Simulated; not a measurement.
# MoSeS (2H monolayer (Janus)): band gap by G0W0 on PBE

Wanted: the fundamental gap of MoSeS (2H monolayer (Janus)) with a many-body correction, and what it costs.

Calculated with an electronic-structure code; PBE, then G0W0 on it, plane waves, PAW.

**The experiments to reproduce.**

- Gap 1.755 eV: optical gap, A-exciton transition energy from PL; photoluminescence; 77 K; monolayer (exfoliated MoSe2 monolayer thermally sulfurized at 800 C) on SiO2/Si (“Lifetime of Excitons in Janus Monolayer MoSSe Prepared from Exfoliated MoSe2”, 2021, arxiv:2112.11211).

## (1) The structure

The cell holds 3 atoms: 1 Mo, 1 S and 1 Se. Cell: a = 3.252 Å, b = 3.252 Å, c = 29.700 Å, α = 90.0°, β = 90.0°, γ = 120.0°. Vacuum lies along c.

The structure was relaxed with PBE. The runs that relaxed it are not among those shown. The Coulomb interaction is cut off across the vacuum.

## (2) Bands along the symmetry lines

Levels along a band path, at the cheap level, show where the edges lie and whether the meshes to come will hold them.

This step: DFT, PBE, plane waves, PAW; PAW set soft_1.

Contents of input.yaml:

```yaml
crystal:
  lattice:
    - [3.2515925541, 0.0, 0.0]
    - [-1.625796277, 2.8159617546, 0.0]
    - [0.0, 0.0, 29.7]
  atoms:
    - { symbol: Mo, position: [0.3333333333, 0.6666666667, 0.5029576217] }
    - { symbol: S, position: [0.6666666667, 0.3333333333, 0.554386657] }
    - { symbol: Se, position: [0.6666666667, 0.3333333333, 0.445613343] }
  periodic: [true, true, false]
kpoints:
  mp_grid: { grid: [6, 6, 1] }
  band_path:
    path:
      - [0, 0, 0]
      - [0.5, 0, 0]
      - [0.3333333333333, 0.3333333333333, 0]
      - [0, 0, 0]
    npoints: 10
hamiltonian:
  xc: pbe
  pseudopotentials: { kind: paw, paw: { folder: soft_1 } }
scf:
  occupations: { method: fermi_dirac, width: 0.02 }
  n_extra_bands: 5
output:
  eigenvalues: true
  write_density: true
  write_potential: true
  elf: true
  volumetric_format: npy
```

The run is started by

```
dft run input.yaml --threads 4 --pin off --max-ram 17510MiB --backend cpu --events-out ev --progress --plain --runs-dir out
```

Numbers of over 12 decimals in the logs are rounded to 6 here.

The log of the run:

```text
scf.n_extra_bands = 5 over 18 filled bands (N_el = 36.0): the run solves 23 bands
Engine: dft, aarch64-unknown-linux-gnu
Pseudopotentials: kind: paw
Pseudopotential: Mo, paw, valence charge 14, recommended cutoff 420 eV (normal), soft_1/Mo.paw
Pseudopotential: S, paw, valence charge 6, recommended cutoff 420 eV (normal), soft_1/S.paw
Pseudopotential: Se, paw, valence charge 16, recommended cutoff 420 eV (normal), soft_1/Se.paw
Functional definition: PBE
  parameter kappa = 0.804
  parameter beta = 0.066725
  exchange = pbe_x(kappa = kappa, mu = beta*pi^2/3)
  correlation = pbe_c(beta = beta)
Crystal: 3 atoms, lattice volume = 271.944 Å³
Basis set: ecut = 420 eV, 5427 PW (Γ)
Bands: 23, of which v1, the nominal top of the filled ones, is band 18 counted from 1 (17 counted from 0)
Symmetry: 6 space group operations
Space group: P3m1 (ITA 156), of the structure as read, at distance tolerance 6.5e-5 Å
k-points: 7 of 36 (time reversal used)
Non-local potential: Mo, projectors of the file, l = 0: 3, l = 1: 2, l = 2: 2, l = 3: 1
Non-local potential: S, projectors of the file, l = 0: 2, l = 1: 2, l = 2: 1
Non-local potential: Se, projectors of the file, l = 0: 2, l = 1: 2, l = 2: 3, l = 3: 1
PAW form: soft (Blöchl's): semilocal exchange-correlation on the pseudo side does not see the compensation charge
PAW one-centre angular grid: Mo, 590 points (default); XC on 64 Gauss nodes
PAW one-centre angular grid: S, 110 points (default); XC on 64 Gauss nodes
PAW one-centre angular grid: Se, 590 points (default); XC on 64 Gauss nodes
Initial density: superposition of atomic densities (neutral atoms: chi_scale 0, normalization atom)
Initial wavefunctions: pseudopotential atomic-orbital guess
Functional: x = pbe(κ = 0.804, μ = 0.219515), c = pbe(β = 0.066725)
SCF iter   1: F=—  HF=-11330.822465 eV  |F-HF|=—  |Δ(HF+E_count)|=         —  Δρ=3.67e-2  dr2=5.83e0  ethr=3.10e-3  ⟨swp⟩=17.1  Hψ=1448  notcnv=0
preconditioner: auto → Resta (q_TF=auto, 1.948 Å⁻¹)  ε∞=2.1  [insulator: Δε(μ)=1.687 eV  Ē_g=9.240 eV  σ=0.020 eV  W_gap=1.00  n_scr=18 (ndim 8)  ℏωp=9.6 eV  f_vac=0.758  D(μ)=0.00/eV (n_scr^D=0)  ε∞_Penn≈2.1  vacuum switching on, ρ_ref=6.2e-3 e/Å³]
SCF iter   2: F=—  HF=-11330.542231 eV  |F-HF|=—  |Δ(HF+E_count)|=   2.80e-1  Δρ=3.06e-2  dr2=8.05e0  ethr=3.10e-3  ⟨swp⟩=4.9  Hψ=520  notcnv=0  defer=7
SCF iter   3: F=—  HF=-11329.603611 eV  |F-HF|=—  |Δ(HF+E_count)|=   9.39e-1  Δρ=1.10e-2  dr2=3.46e-1  ethr=3.10e-3  ⟨swp⟩=4.7  Hψ=418  notcnv=0  defer=6
SCF iter   4: F=—  HF=-11329.537888 eV  |F-HF|=—  |Δ(HF+E_count)|=   6.57e-2  Δρ=2.77e-3  dr2=1.73e-2  ethr=9.61e-4  ⟨swp⟩=3.0  Hψ=312  notcnv=0  defer=7
SCF iter   5: F=—  HF=-11329.539158 eV  |F-HF|=—  |Δ(HF+E_count)|=   1.27e-3  Δρ=8.56e-4  dr2=9.94e-3  ethr=4.80e-5  ⟨swp⟩=3.7  Hψ=373  notcnv=0  defer=7
SCF iter   6: F=—  HF=-11329.538662 eV  |F-HF|=—  |Δ(HF+E_count)|=   4.96e-4  Δρ=4.65e-4  dr2=3.55e-3  ethr=2.76e-5  ⟨swp⟩=3.3  Hψ=253  notcnv=0  defer=7
SCF iter   7: F=—  HF=-11329.538420 eV  |F-HF|=—  |Δ(HF+E_count)|=   2.42e-4  Δρ=2.14e-4  dr2=5.87e-4  ethr=9.86e-6  ⟨swp⟩=2.0  Hψ=210  notcnv=0  defer=7
SCF iter   8: F=—  HF=-11329.538404 eV  |F-HF|=—  |Δ(HF+E_count)|=   1.63e-5  Δρ=5.24e-5  dr2=9.65e-6  ethr=1.63e-6  ⟨swp⟩=2.3  Hψ=228  notcnv=0  defer=7
SCF iter   9: F=—  HF=-11329.538306 eV  |F-HF|=—  |Δ(HF+E_count)|=   9.75e-5  Δρ=1.92e-5  dr2=6.25e-6  ethr=2.68e-8  ⟨swp⟩=3.7  Hψ=335  notcnv=0  defer=7
SCF iter  10: F=—  HF=-11329.538306 eV  |F-HF|=—  |Δ(HF+E_count)|=   7.46e-7  Δρ=5.37e-6  dr2=3.84e-7  ethr=1.74e-8  ⟨swp⟩=2.4  Hψ=213  notcnv=0  defer=7
SCF iter  11: F=-11329.538306 eV  HF=-11329.538306 eV  |F-HF|=1.46e-8  |Δ(HF+E_count)|=   3.71e-8  Δρ=1.54e-6  dr2=1.38e-8  ethr=2.78e-10  ⟨swp⟩=17.0  Hψ=779  notcnv=0
SCF 1 converged in 11 iterations: F = -11329.538306 eV  dr2 = 1.38e-8
  greatest PAW one-centre occupation: 1.000 electrons in one spin orbital (limit 2), on the Se atom at site 2 (counted from 0), in its partial waves of l = 2
NSCF: frozen V_eff on 31 k-points
WARN: The output density's exchange-correlation potential varies sharply where the density is thin. Do not read a vacuum level from v_tot or v_xc, or from such a field of the output density. On a cell that repeats whose density bears no net charge and no dipole along the vacuum's axis use v_es (v_loc + v_h of the components); under efield.dipole_correction with no amplitude use v_es + v_field, which holds any externa [...]
SCF converged after 11 iterations
Free energy (F): -11329.538306 eV
Harris-Foulkes:  -11329.538306 eV  (|F-HF|=1.46e-8)
Internal energy: -11329.538306 eV  (E = F + TS)
E sigma→0 (E₀):  -11329.538306 eV
Fermi energy:    -4.867643 eV
--- Per-component energies (eV) ---
  E_band       = -1097.027861
  E_kinetic    = 638.005649
  E_local      = -79762.777629  (includes V_loc(G=0)·N_el)
  E_nonlocal   = -171.643558
  E_hartree    = 39474.602856
  E_xc         = -350.260180
  E_vxc        = -392.850537  (∫ρ·V_xc dr)
  E_paw        = -5950.145483  (= ΣΔE_a)
  E_vpaw       = -356.953674  (= ΣTr[D̂ρ^β])
  E_aug_tail   = -0.000329  (compensation charges beyond the density's cutoff)
  E_ewald      = 34792.680369
  E_smearing   = -0.000000  (= −TS)
  E_closure    = 0.000000  (closes the sum)
  Σ components = -11329.538306   (vs F -11329.538306, Δ=0.00e0)
--- Band table (eV; the first three rows and the last of 7) ---
  k-point 0: bands = [... 14 lower, -7.5294, -6.8457, -6.8457, -5.6425, -2.8445, -2.8445, -2.5206, -2.5206, ... 1 higher]
  k-point 1: bands = [... 14 lower, -7.8895, -7.2059, -6.7722, -5.8849, -3.5227, -3.0863, -3.0002, -2.2894, ... 1 higher]
  k-point 2: bands = [... 14 lower, -8.3176, -7.3118, -6.7587, -6.5299, -3.5671, -3.5266, -2.3954, -1.6628, ... 1 higher]
  k-point 6: bands = [... 14 lower, -9.0940, -8.5163, -7.7324, -5.6562, -4.0929, -2.8045, -2.3455, -1.0589, ... 1 higher]
```

Run time: 4.6 s. Hardware: 4 threads of Arm Neoverse V1, shared host; peak memory 0.52 GiB; 16 s of CPU time.

This step gave:

```
filled bands                    : 18
gap                             : 1.550 eV
valence top at                  : Γ
conduction bottom at            : K
least direct gap                : 1.563 eV
cell height                     : 29.70 Å
thickness between outer atoms   : 3.231 Å
ionisation potential (top face) : 6.021 eV
electron affinity (top face)    : 4.472 eV
```

The gap is indirect, with the least direct gap 0.014 eV higher.

Electronic bands along the path, in eV, zero at the top of the highest nominally filled band:

```csv
point,band 15,band 16,band 17,band 18,band 19,band 20,band 21,band 22
Γ,-1.89,-1.20,-1.20,0.00,2.80,2.80,3.12,3.12
halfway,-2.38,-1.45,-1.40,-0.64,1.93,2.32,2.81,3.72
M,-2.96,-1.86,-0.77,-0.61,2.06,2.48,3.67,4.16
halfway,-3.03,-2.28,-1.86,-0.25,1.95,2.78,3.32,4.13
K,-3.45,-2.87,-2.09,-0.01,1.55,2.84,3.30,4.58
halfway,-3.01,-1.79,-1.15,-0.59,1.73,2.30,2.61,4.00
Γ,-1.89,-1.20,-1.20,0.00,2.80,2.80,3.12,3.12
```

ELF in the ca plane at fractional y = 0.333, with atoms of S and Se within 0.2 Å of it. It is the smooth field of the valence electrons, not physical close to the nuclei.

Values, 5 rows by 16 columns, each cell a mean:
```
0.00 0.00 0.00 0.00 0.04 0.43 0.80 0.67 0.45 0.41 0.72 0.83 0.38 0.03 0.00 0.00
0.00 0.00 0.00 0.00 0.08 0.62 0.84 0.29 0.47 0.48 0.22 0.90 0.58 0.06 0.00 0.00
0.00 0.00 0.00 0.00 0.04 0.44 0.81 0.66 0.45 0.42 0.71 0.83 0.39 0.03 0.00 0.00
0.00 0.00 0.00 0.00 0.00 0.07 0.30 0.44 0.25 0.25 0.42 0.27 0.05 0.00 0.00 0.00
0.00 0.00 0.00 0.00 0.00 0.05 0.27 0.42 0.23 0.24 0.39 0.24 0.04 0.00 0.00 0.00
```
Columns run along c (16.0 Å, from fractional 0.20 to 0.74 of the cell), rows up along a (3.3 Å). Atoms in or near the plane, at fractional coordinates: S at (0.55, 0.67), Se at (0.45, 0.67).

Valence density in the ca plane at fractional y = 0.333, with atoms of S and Se within 0.2 Å of it. It is the smooth field of the valence electrons, not physical close to the nuclei.

Values in e/Å³, 5 rows by 16 columns, each cell a mean:
```
 0  0  0  0  0  0  0  3  0  0  1  0  0  0  0  0
 0  0  0  0  0  0  1 22  1  1  1  1  0  0  0  0
 0  0  0  0  0  0  1  3  0  0  1  0  0  0  0  0
 0  0  0  0  0  0  0  0  0  0  0  0  0  0  0  0
 0  0  0  0  0  0  0  0  0  0  0  0  0  0  0  0
```
Columns run along c (16.0 Å, from fractional 0.20 to 0.74 of the cell), rows up along a (3.3 Å). Atoms in or near the plane, at fractional coordinates: S at (0.55, 0.67), Se at (0.45, 0.67).

## (3) The quasiparticle correction

G0W0 replaces the xc potential by the self-energy, built once from these orbitals. Only a window of levels is corrected, while the sums run over the empty bands that the input names. This step takes PAW set soft_1 files.

This step: G0W0 on PBE, plane waves, PAW; PAW set soft_1.

input.yaml, the sections that differ from step 2:

```yaml
kpoints:
  mp_grid: { grid: [6, 6, 1] }
scf:
  occupations: { method: fixed }
  convergence: { dr2_threshold: 1.0e-10 }
gw:
  n_empty_bands: 527
  ecut_chi: 90.0
  qp_bands: [v2, c2]
  qp_kpoints: band_edges
  screening: { model: contour_deformation }
# crystal, hamiltonian: as in step 2
# output: removed
```

The log of the run:

```text
[...]
Crystal: 3 atoms, lattice volume = 271.944 Å³
Basis set: ecut = 420 eV, 5427 PW (Γ)
Bands: 22, of which v1, the nominal top of the filled ones, is band 18 counted from 1 (17 counted from 0)
Symmetry: 6 space group operations
[...]
k-points: 7 of 36 (time reversal used)
[...]
SCF iter   1: F=—  HF=-11330.821038 eV  |F-HF|=—  |Δ(HF+E_count)|=         —  Δρ=3.67e-2  dr2=5.83e0  ethr=3.10e-3  ⟨swp⟩=7.6  Hψ=908  notcnv=0  defer=12
[...]
SCF iter  13: F=-11329.538306 eV  HF=-11329.538306 eV  |F-HF|=3.64e-12  |Δ(HF+E_count)|=  8.37e-11  Δρ=1.04e-7  dr2=6.52e-11  ethr=1.00e-12  ⟨swp⟩=9.6  Hψ=997  notcnv=0
SCF 1 converged in 13 iterations: F = -11329.538306 eV  dr2 = 6.52e-11
[...]
NSCF: frozen V_eff on 7 k-points
G₀W₀ screening: q 1/7
[... further progress lines ...]
SCF converged after 13 iterations
Free energy (F): -11329.538306 eV
[...]
Internal energy: -11329.538306 eV  (E = F + TS)
E sigma→0 (E₀):  -11329.538306 eV
Fermi energy:    -5.642421 eV
[...]
--- Band table (eV; the first three rows and the last of 7) ---
  k-point 0: bands = [... 14 lower, -7.5294, -6.8456, -6.8456, -5.6424, -2.8444, -2.8444, -2.5206, -2.5206]
  k-point 1: bands = [... 14 lower, -7.8894, -7.2059, -6.7721, -5.8849, -3.5226, -3.0862, -3.0002, -2.2894]
  k-point 2: bands = [... 14 lower, -8.3175, -7.3117, -6.7587, -6.5298, -3.5671, -3.5266, -2.3953, -1.6627]
  k-point 6: bands = [... 14 lower, -9.0939, -8.5162, -7.7323, -5.6561, -4.0928, -2.8045, -2.3454, -1.0588]
--- G₀W₀: contour deformation, 7 samples at zero and on the imaginary axis and 2 off it, 36 q-points, 527 empty bands' worth ---
  eigenvalues of the whole cell's RPA ε∞ on this k-mesh (on a slab, of 1 + 4πα/V) = 1.1733, 4.2091, 4.2091; static W/v taken at q = 0 is 0.450264
  gw.qp_kpoints: band_edges: 7 of 7 stored k-points solved, in 1 pass; an edge of the gap read off the rows below is read off those points alone
    ik  band        ε_KS         Σx   Σc(E_QP)       V_xc       Z   E_QP_lin       E_QP  E_QP is
     0    17     -6.8456   -20.0896     1.2146   -18.7533  0.7094    -6.9678    -6.9674  root
     0    18     -5.6424   -18.4720     0.7918   -17.5407  0.7074    -5.7825    -5.7820  root
     0    19     -2.8444   -13.7877    -4.0536   -18.4306  0.7065    -2.2412    -2.2551  root
     0    20     -2.8444   -13.7877    -4.0536   -18.4306  0.7065    -2.2412    -2.2551  root
     1    17     -6.7721   -17.8564     1.8054   -15.6129  0.7182    -7.2170    -7.2102  root
     1    18     -5.8849   -18.9877     1.0036   -17.8497  0.7041    -6.0198    -6.0193  root
     1    19     -3.5226   -13.2806    -3.7887   -17.5883  0.7161    -2.9939    -3.0037  root
     1    20     -3.0862   -13.6794    -4.1719   -18.4681  0.7120    -2.4545    -2.4693  root
     2    17     -6.7587   -19.2229     1.6716   -17.2739  0.7092    -7.0387    -7.0361  root
     2    18     -6.5298   -18.6097     1.2438   -17.2001  0.6992    -6.6965    -6.6955  root
     2    19     -3.5671   -14.1104    -4.0613   -18.7552  0.7041    -2.9702    -2.9835  root
     2    20     -3.5266   -15.3032    -4.0350   -19.9686  0.7005    -2.8809    -2.8962  root
     3    17     -6.4079   -18.4822     1.6740   -16.4445  0.7191    -6.7759    -6.7716  root
     3    18     -6.2571   -17.8439     1.1636   -16.4203  0.7124    -6.5193    -6.5172  root
     3    19     -3.5775   -16.5104    -4.3793   -21.6250  0.6930    -2.8200    -2.8422  root
     3    20     -3.1577   -15.5598    -4.6043   -20.8233  0.6836    -2.4763    -2.4985  root
     4    17     -6.7962   -18.5375     1.8207   -16.3474  0.7115    -7.1705    -7.1656  root
     4    18     -6.2371   -19.3088     1.2898   -17.8574  0.7026    -6.3996    -6.3988  root
     4    19     -3.9138   -13.5137    -3.6842   -17.7302  0.7164    -3.3722    -3.3816  root
     4    20     -3.3464   -14.8053    -4.2296   -19.6611  0.6991    -2.7038    -2.7201  root
     5    17     -7.3423   -18.8220     2.2915   -16.1294  0.6972    -7.7506    -7.7433  root
     5    18     -6.0501   -19.0052     0.8544   -18.0346  0.7072    -6.1666    -6.1663  root
     5    19     -3.6288   -15.3412    -3.9726   -19.9356  0.6995    -2.9920    -3.0069  root
     5    20     -3.1012   -15.5646    -4.6241   -20.8577  0.6875    -2.4097    -2.4323  root
     6    17     -7.7323   -19.6449     2.4840   -16.8246  0.6789    -8.0732    -8.0686  root
     6    18     -5.6561   -19.1024     0.3569   -18.7073  0.7086    -5.6942    -5.6942  root
     6    19     -4.0928   -16.0048    -3.7243   -20.3814  0.7030    -3.4264    -3.4405  root
     6    20     -2.8045   -12.9867    -4.3350   -17.9370  0.7108    -2.1733    -2.1891  root
```

The job ended after 6 min (4 threads; peak memory 5.1 GiB; 23 min of CPU time).

This step gave:

```
bands summed                                 : 545
plane waves in the screening matrix          : 567
q-points in the mesh                         : 36
G0W0 gap on the mesh                         : 2.254 eV
k of the valence top                         : 0.3333, 0.3333, 0
k of the conduction bottom                   : 0.3333, 0.3333, 0
starting gap on the mesh                     : 1.550 eV
Z at the valence top                         : 0.7086
Z at the conduction bottom                   : 0.7030
least direct G0W0 gap on the computed points : 2.254 eV
```

The gap on the mesh goes from 1.55 eV to 2.25 eV, a correction of +0.70 eV. Between the two edge states, bare exchange in place of the xc potential would open the gap by 4.77 eV, and correlation takes back 4.08 eV.

Limits: finite bands, cutoff and mesh; coarse mesh for a sheet; no spin-orbit coupling. v1 is the top filled band, c1 the lowest empty one. The levels before and after the correction (eV, zero at the valence-band top of each column):

```csv
,conduction bottom,valence top
Kohn-Sham,1.55,0.00
G0W0,2.25,0.00
```

```csv
,level,occupation,energy (eV)
Kohn-Sham,(0.333 0.333 0) v2,2,-2.090
Kohn-Sham,(0.333 0.333 0) v1,2,-0.014
Kohn-Sham,(0.333 0.333 0) c1,0,1.550
Kohn-Sham,(0.333 0.333 0) c2,0,2.838
G0W0,(0.333 0.333 0) v2,2,-2.374
G0W0,(0.333 0.333 0) v1,2,0.000
G0W0,(0.333 0.333 0) c1,0,2.254
G0W0,(0.333 0.333 0) c2,0,3.505
```

[end of part 1 of 2]

[Paths, hosts, dates, memory and timing lines, banners, echoed tables and standing remarks are left out of the program output.]

[Logs are printed without paths, hosts, clocks, repeated set-up lines and the standing remarks that a program may print on its own settings, such as how far it seeks lower states.]

[Runs of the session that timed out or met a known fault of the program may be left out.]

[Cells called generated may have been cut or substituted from an entry of the Crystallography Open Database or the Materials Project.]

[Hosts, paths, dates, database ids (printed as entryN), source tags and the programs' standing remarks are cut or masked in the printed files.]
